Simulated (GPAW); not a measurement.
# Cost against accuracy in the optics of HfMoC2

Settings are changed, step by step, from a base run on HfMoC2.

Program: GPAW 26.7.0. Level of theory: DFT, revPBE, plane-wave PAW (GPAW data sets), scalar-relativistic, RPA, optical limit. Results are calculated unless marked as measured.

## (1) Starting point

The structure is tetragonal, space group P4/mmm (No. 123). Conventional cell: a = 3.191 Å, b = 3.191 Å, c = 4.485 Å, α = 90.00°, β = 90.00°, γ = 90.00°. Hf has 6 C at 2.24 to 2.26 Å nearest. Mo has 6 C at 2.24 to 2.26 Å nearest. C has 2 Mo at 2.24 Å and 4 Hf at 2.26 Å nearest. Nearest to C lie 2 Hf at 2.24 Å and 4 Mo at 2.26 Å. Farther neighbours are not listed.

## (2) Ground state

First the ground state: is it a metal or has it a gap?

This step: DFT, revPBE, plane-wave PAW (GPAW data sets), scalar-relativistic, ground state (GPAW 26.7.0).

File gs.py:

```python
from ase import Atoms
from ase.dft.bandgap import bandgap
from gpaw import GPAW, PW, FermiDirac

atoms = Atoms(['Hf', 'Mo', 'C', 'C'],
              cell=[[3.19142300, 0.00000000, 0.00000000],
                    [0.00000000, 3.19142300, 0.00000000],
                    [0.00000000, 0.00000000, 4.48516400]],
              scaled_positions=[[0.00000000, 0.00000000, 0.00000000],
                                [0.50000000, 0.50000000, 0.50000000],
                                [0.50000000, 0.50000000, 0.00000000],
                                [0.00000000, 0.00000000, 0.50000000]],
              pbc=[True, True, True])
atoms.calc = GPAW(mode=PW(450), xc='revPBE', kpts={'size': (7, 7, 5), 'gamma': True},
                  occupations=FermiDirac(0.05), maxiter=150, txt='gs.txt')
print('energy (eV)', atoms.get_potential_energy())
print('Fermi level (eV)', atoms.calc.get_fermi_level())
print('valence electrons', atoms.calc.get_number_of_electrons())
print('gap (eV)', bandgap(atoms.calc, output=None)[0])
print('direct gap (eV)', bandgap(atoms.calc, direct=True, output=None)[0])
atoms.calc.write('gs.gpw')
```

The run is started by

```console
> OMP_NUM_THREADS=1 python gs.py
```

Numbers of over 12 decimals in the logs are rounded to 6 here.

Output:

```text
__  _  _
 | _ |_)|_||  |
 |__||  | ||/\| - 26.7.0

Versions:
  Python: 3.12.14
  ASE:    3.29.0
  Numpy:  2.5.5
  Scipy:  1.18.1
  Libxc:  7.0.0

Input parameters:
  mode=PW(ecut=450.000000),
  kpts=MonkhorstPack(size=(7, 7, 5), gamma=True),
  maxiter=150,
  occupations=Occupations(name='fermi-dirac', width=0.05, fixmagmom=False),
  xc=XC(name='revPBE')

Diagonalizing LCAO Hamiltonian
Converting LCAO to pw mode
[...]
|          0 |       -49.283 |     2.000 |
|        ... |               |           |
|         10 |         8.851 |     2.000 |
|         11 |         9.086 |     2.000 |
[...]
|         23 |        17.437 |     0.000 |
|         24 |        17.437 |     0.000 |

No gap
No difference between direct/indirect transitions

--- standard output ---
energy (eV) -36.920267
Fermi level (eV) 12.787997
valence electrons 34.0
gap (eV) 0.0
direct gap (eV) 0.0
[key lines of the parts left out:]
Converged in 11 steps
Free energy:     -36.927955
dipole moment: (-17.880604, -17.880604, -25.122548)  # |e|*Ang
```

Run time: 13 s. Hardware: 1 thread of Arm Neoverse V2, shared host; peak memory 0.16 GiB.

This step gave:

```
energy       : -36.92 eV
Fermi energy : 12.79 eV
electrons    : 34
```

There are states at the Fermi level within the smearing, so the occupations stay smeared and the carriers get a Drude term.

## (3) Bands for the response

The response needs many more empty bands than the density does.

This step: DFT, revPBE, plane-wave PAW (GPAW data sets), scalar-relativistic, bands at fixed density (GPAW 26.7.0).

File nscf.py:

```python
from ase.dft.bandgap import bandgap
from gpaw import GPAW, FermiDirac

calc = GPAW('gs.gpw').fixed_density(kpts={'size': (10, 10, 8), 'gamma': True}, nbands=39, convergence={'bands': 33},
                                    occupations=FermiDirac(0.05), txt='nscf.txt')
print('gap (eV)', bandgap(calc, output=None)[0])
print('direct gap (eV)', bandgap(calc, direct=True, output=None)[0])
calc.write('full.gpw', mode='all')
```

The run is started by

```console
> OMP_NUM_THREADS=1 python nscf.py
```

Output:

```text
Diagonalizing LCAO Hamiltonian
Converting LCAO to pw mode
convergence criteria:
- Maximum integral of absolute [eigenst]ate change: 4e-08 eV^2 / valence electron
maximum number of iterations: 150

SCF iterations
|iter     |      energy | eigst |  dens |
|iter:   1||             | +1.66 |       |
|iter:   2||             | +0.81 |       |
|iter:   3||             | -0.28 |       |
[...]
|iter:   9||             | -5.84 |       |
|iter:  10||             | -6.69 |       |
|iter:  11||             | -7.42c|       |
SCF steps: 11
  __  _  _
 | _ |_)|_||  |
 |__||  | ||/\| - 26.7.0

Versions:
  Python: 3.12.14
  ASE:    3.29.0
  Numpy:  2.5.5
  Scipy:  1.18.1
  Libxc:  7.0.0

Input parameters:
  mode=PW(ecut=450.000000),
  convergence={'bands': 33},
  gpts=array([16, 16, 24]),
  kpts=MonkhorstPack(size=(10, 10, 8), gamma=True),
  maxiter=150,
  nbands=39,
  occupations=Occupations(name='fermi-dirac', width=0.05, fixmagmom=False),
  parallel={},
  xc=XC(name='revPBE')

--- standard output ---
gap (eV) 0.0
direct gap (eV) 0.0
```

The job ended after 58 s (1 thread; peak memory 0.25 GiB).

## (4) Dielectric function, RPA

Transitions between filled and empty bands, summed over the zone, give the optical response, so mesh, band count and broadening shape it.

The induced potential is part of this response.

This step: DFT, revPBE, plane-wave PAW (GPAW data sets), scalar-relativistic, RPA, optical limit (GPAW 26.7.0).

File df.py:

```python
from gpaw.response.df import DielectricFunction

df = DielectricFunction('full.gpw', frequencies={'type': 'nonlinear', 'domega0': 0.03, 'omega2': 8},
                        ecut=30,
                        eta=0.1,
                        nbands=33,
                        rate=0.2,
                        txt='df.txt')
for direction in ['x', 'z']:
    df.get_dielectric_function(xc='RPA', direction=direction, filename=f'df_{direction}.csv')
```

The run is started by

```console
> OMP_NUM_THREADS=1 python df.py
```

Output:

```text
Using integrator: PointIntegrator
NonLinearFrequencyDescriptor(from 0.000 to 81.948 eV, 522 points)
Nonperiodic BCs:  [False False False]
Using integrator: PointIntegrator
NonLinearFrequencyDescriptor(from 0.000 to 81.948 eV, 522 points)
Nonperiodic BCs:  [False False False]
Using integrator: PointIntegrator

Calculating chi0 body with:
    Ground state adapter containing:
    Number of spins: 1
    Number of kpoints: 800
    Number of irreducible kpoints: 105
    Number of completely occupied states: 16
    Number of partially occupied states: 22

[...]
Integral kind: spectral function wings

Calculating drude chi0 with:
    Number of frequency points:522
    Plasma frequency decay rate: 0.2 eV

    Ground state adapter containing:
    Number of spins: 1
    Number of kpoints: 800
    Number of irreducible kpoints: 105
    Number of completely occupied states: 16
    Number of partially occupied states: 22

Symmetries of q_c:
    Direct symmetries (Uq -> q): 16
    Indirect symmetries (TUq -> q): 0
In total 16 allowed symmetries.

105 groups of equivalent kpoints. 86.875% reduction.

Integral kind: intraband
Plasma frequency:
[[5.69+0.j 0.  +0.j 0.  +0.j]
 [0.  +0.j 5.69+0.j 0.  +0.j]
 [0.  +0.j 0.  +0.j 5.13-0.j]]
```

It took 12 s on 1 thread; peak memory 0.29 GiB.

The Im ε has structure finer than the step of the table below, so its rows give means over 1 eV, whole bins alone (the curve runs from 0.619 to 21.9 eV). Peaks (eV: height): E ∥ x 1.7: 22.5, 4.4: 13.0; E ∥ z 1.7: 11.9, 2.8: 17.7, 3.6: 15.3, 4.3: 14.5, 5.0: 12.5, 8.1: 9.44, 11.3: 6.20.

Sum at mesh points, not converged in k. The Im ε by photon energy; means over each step:

| photon energy (eV) | E ∥ x | E ∥ z |
| --- | --- | --- |
| 2 | 16.8 | 10.5 |
| 3 | 9.31 | 13.6 |
| 4 | 10.8 | 12.9 |
| 5 | 10.3 | 10.2 |
| 6 | 8.58 | 6.20 |
| 7 | 6.68 | 5.72 |
| 8 | 6.62 | 7.28 |
| 9 | 4.70 | 4.25 |
| 10 | 3.83 | 2.88 |
| 11 | 3.75 | 4.06 |
| 12 | 3.69 | 4.52 |
| 13 | 2.70 | 2.62 |
| 14 | 1.93 | 1.82 |
| 15 | 1.62 | 1.45 |
| 16 | 1.19 | 1.21 |
| 17 | 1.23 | 1.23 |
| 18 | 1.35 | 1.22 |
| 19 | 1.17 | 1.20 |
| 20 | 0.820 | 0.732 |
| 21 | 0.412 | 0.443 |

## (5) Broadening, 0.02 eV

Only the lines' width or shape changes, not the transitions.

File df.py:

```python
from gpaw.response.df import DielectricFunction

df = DielectricFunction('full.gpw', frequencies={'type': 'nonlinear', 'domega0': 0.03, 'omega2': 8},
                        ecut=30,
                        eta=0.02,
                        nbands=33,
                        rate=0.2,
                        txt='df.txt')
for direction in ['x']:
    df.get_dielectric_function(xc='RPA', direction=direction, filename=f'df_{direction}.csv')
```

The run is started by

```console
> OMP_NUM_THREADS=1 python df.py
```

Output:

```text
Using integrator: PointIntegrator
NonLinearFrequencyDescriptor(from 0.000 to 81.948 eV, 522 points)
Nonperiodic BCs:  [False False False]
Using integrator: PointIntegrator
NonLinearFrequencyDescriptor(from 0.000 to 81.948 eV, 522 points)
Nonperiodic BCs:  [False False False]
Using integrator: PointIntegrator

Calculating chi0 body with:
    Ground state adapter containing:
    Number of spins: 1
    Number of kpoints: 800
    Number of irreducible kpoints: 105
    Number of completely occupied states: 16
    Number of partially occupied states: 22

[...]
Integral kind: spectral function wings

Calculating drude chi0 with:
    Number of frequency points:522
    Plasma frequency decay rate: 0.2 eV

    Ground state adapter containing:
    Number of spins: 1
    Number of kpoints: 800
    Number of irreducible kpoints: 105
    Number of completely occupied states: 16
    Number of partially occupied states: 22

Symmetries of q_c:
    Direct symmetries (Uq -> q): 16
    Indirect symmetries (TUq -> q): 0
In total 16 allowed symmetries.

105 groups of equivalent kpoints. 86.875% reduction.

Integral kind: intraband
Plasma frequency:
[[5.69+0.j 0.  +0.j 0.  +0.j]
 [0.  +0.j 5.69+0.j 0.  +0.j]
 [0.  +0.j 0.  +0.j 5.13-0.j]]
```

Run time: 12 s. Hardware: 1 thread; peak memory 0.29 GiB.

The Im ε has structure finer than the step of the table below, so its rows give means over 1 eV, whole bins alone (the curve runs from 0.619 to 21.9 eV). Peaks (eV: height): base run 1.7: 22.5, 4.4: 13.0; broadening, 0.02 eV 0.9: 63.9, 1.2: 35.6, 1.7: 36.0, 2.6: 20.3, 4.3: 17.4.

The runs together. Table of Im ε by photon energy; means over each step:

| photon energy (eV) | base run | broadening, 0.02 eV |
| --- | --- | --- |
| 2 | 16.8 | 17.5 |
| 3 | 9.31 | 9.07 |
| 4 | 10.8 | 11.3 |
| 5 | 10.3 | 10.4 |
| 6 | 8.58 | 8.74 |
| 7 | 6.68 | 6.59 |
| 8 | 6.62 | 6.80 |
| 9 | 4.70 | 4.58 |
| 10 | 3.83 | 3.81 |
| 11 | 3.75 | 3.72 |
| 12 | 3.69 | 3.79 |
| 13 | 2.70 | 2.70 |
| 14 | 1.93 | 1.90 |
| 15 | 1.62 | 1.62 |
| 16 | 1.19 | 1.16 |
| 17 | 1.23 | 1.21 |
| 18 | 1.35 | 1.36 |
| 19 | 1.17 | 1.18 |
| 20 | 0.820 | 0.819 |
| 21 | 0.412 | 0.388 |

## (6) Another setting tried

In this try the input is made faulty on purpose, to show what that does.

Changes to df.py since step 5:

```diff
@@ -4,3 +4,3 @@
                         ecut=30,
-                        eta=0.02,
+                        eta=2.0,
                         nbands=33,
```

The run is started by

```console
> OMP_NUM_THREADS=1 python df.py
```

Output:

```text
Using integrator: PointIntegrator
NonLinearFrequencyDescriptor(from 0.000 to 81.948 eV, 522 points)
Nonperiodic BCs:  [False False False]
Using integrator: PointIntegrator
NonLinearFrequencyDescriptor(from 0.000 to 81.948 eV, 522 points)
Nonperiodic BCs:  [False False False]
Using integrator: PointIntegrator

Calculating chi0 body with:
    Ground state adapter containing:
    Number of spins: 1
    Number of kpoints: 800
    Number of irreducible kpoints: 105
    Number of completely occupied states: 16
    Number of partially occupied states: 22

    Linear response parametrization:
    q_c: [0.0, 0.0, 0.0]
    Number of frequency points: 522
    Planewave cutoff: 30.0
    Number of bands: 33
    Number of planewaves: 21
    Broadening (eta): 2.0

Integrating chi0 body.

Symmetries of q_c:
    Direct symmetries (Uq -> q): 16
    Indirect symmetries (TUq -> q): 0
In total 16 allowed symmetries.

105 groups of equivalent kpoints. 86.875% reduction.

Integral kind: spectral function

Calculating chi0 optical extensions with:
    Ground state adapter containing:
    Number of spins: 1
    Number of kpoints: 800
    Number of irreducible kpoints: 105
    Number of completely occupied states: 16
    Number of partially occupied states: 22

    Linear response parametrization:
    Number of frequency points: 522
    Planewave cutoff: 30.0
    Number of bands: 33
    Number of planewaves: 21
    Broadening (eta): 2.0
Integrating chi0 head and wings.

Symmetries of q_c:
    Direct symmetries (Uq -> q): 16
    Indirect symmetries (TUq -> q): 0
In total 16 allowed symmetries.

105 groups of equivalent kpoints. 86.875% reduction.

Integral kind: spectral function wings

Calculating drude chi0 with:
    Number of frequency points:522
    Plasma frequency decay rate: 0.2 eV

    Ground state adapter containing:
    Number of spins: 1
    Number of kpoints: 800
    Number of irreducible kpoints: 105
    Number of completely occupied states: 16
    Number of partially occupied states: 22

Symmetries of q_c:
    Direct symmetries (Uq -> q): 16
    Indirect symmetries (TUq -> q): 0
In total 16 allowed symmetries.

105 groups of equivalent kpoints. 86.875% reduction.

Integral kind: intraband
Plasma frequency:
[[5.69+0.j 0.  +0.j 0.  +0.j]
 [0.  +0.j 5.69+0.j 0.  +0.j]
 [0.  +0.j 0.  +0.j 5.13-0.j]]
```

The job ended after 12 s (1 thread; peak memory 0.29 GiB).

The run finished. A setting was moved off its sound value on purpose, so it serves as a test and not as the result.

The fault put into the input: a broadening of electronvolts.

The base run's input doesn't have this fault.

The Im ε has structure finer than the step of the table below, so its rows give means over 1 eV, whole bins alone (the curve runs from 0.619 to 21.9 eV). Peaks (eV: height): sound run 1.7: 22.5, 4.4: 13.0.

The runs together. Im ε against photon energy; means over each step:

| photon energy (eV) | sound run | this run |
| --- | --- | --- |
| 2 | 16.8 | 8.01 |
| 3 | 9.31 | 7.22 |
| 4 | 10.8 | 7.00 |
| 5 | 10.3 | 6.75 |
| 6 | 8.58 | 6.27 |
| 7 | 6.68 | 5.66 |
| 8 | 6.62 | 5.05 |
| 9 | 4.70 | 4.43 |
| 10 | 3.83 | 3.88 |
| 11 | 3.75 | 3.43 |
| 12 | 3.69 | 3.02 |
| 13 | 2.70 | 2.59 |
| 14 | 1.93 | 2.19 |
| 15 | 1.62 | 1.85 |
| 16 | 1.19 | 1.59 |
| 17 | 1.23 | 1.40 |
| 18 | 1.35 | 1.24 |
| 19 | 1.17 | 1.08 |
| 20 | 0.820 | 0.885 |
| 21 | 0.412 | 0.697 |

(Continued in part 2 of 2.)

[Machine, clock and banner lines and Python warnings are left out of the logs.]

[Logs are printed without paths, hosts, clocks, repeated set-up lines and the standing remarks that a program may print on its own settings, such as how far it seeks lower states.]

[Hosts, paths, dates, database ids (printed as entryN), source tags and the programs' standing remarks are cut or masked in the printed files.]
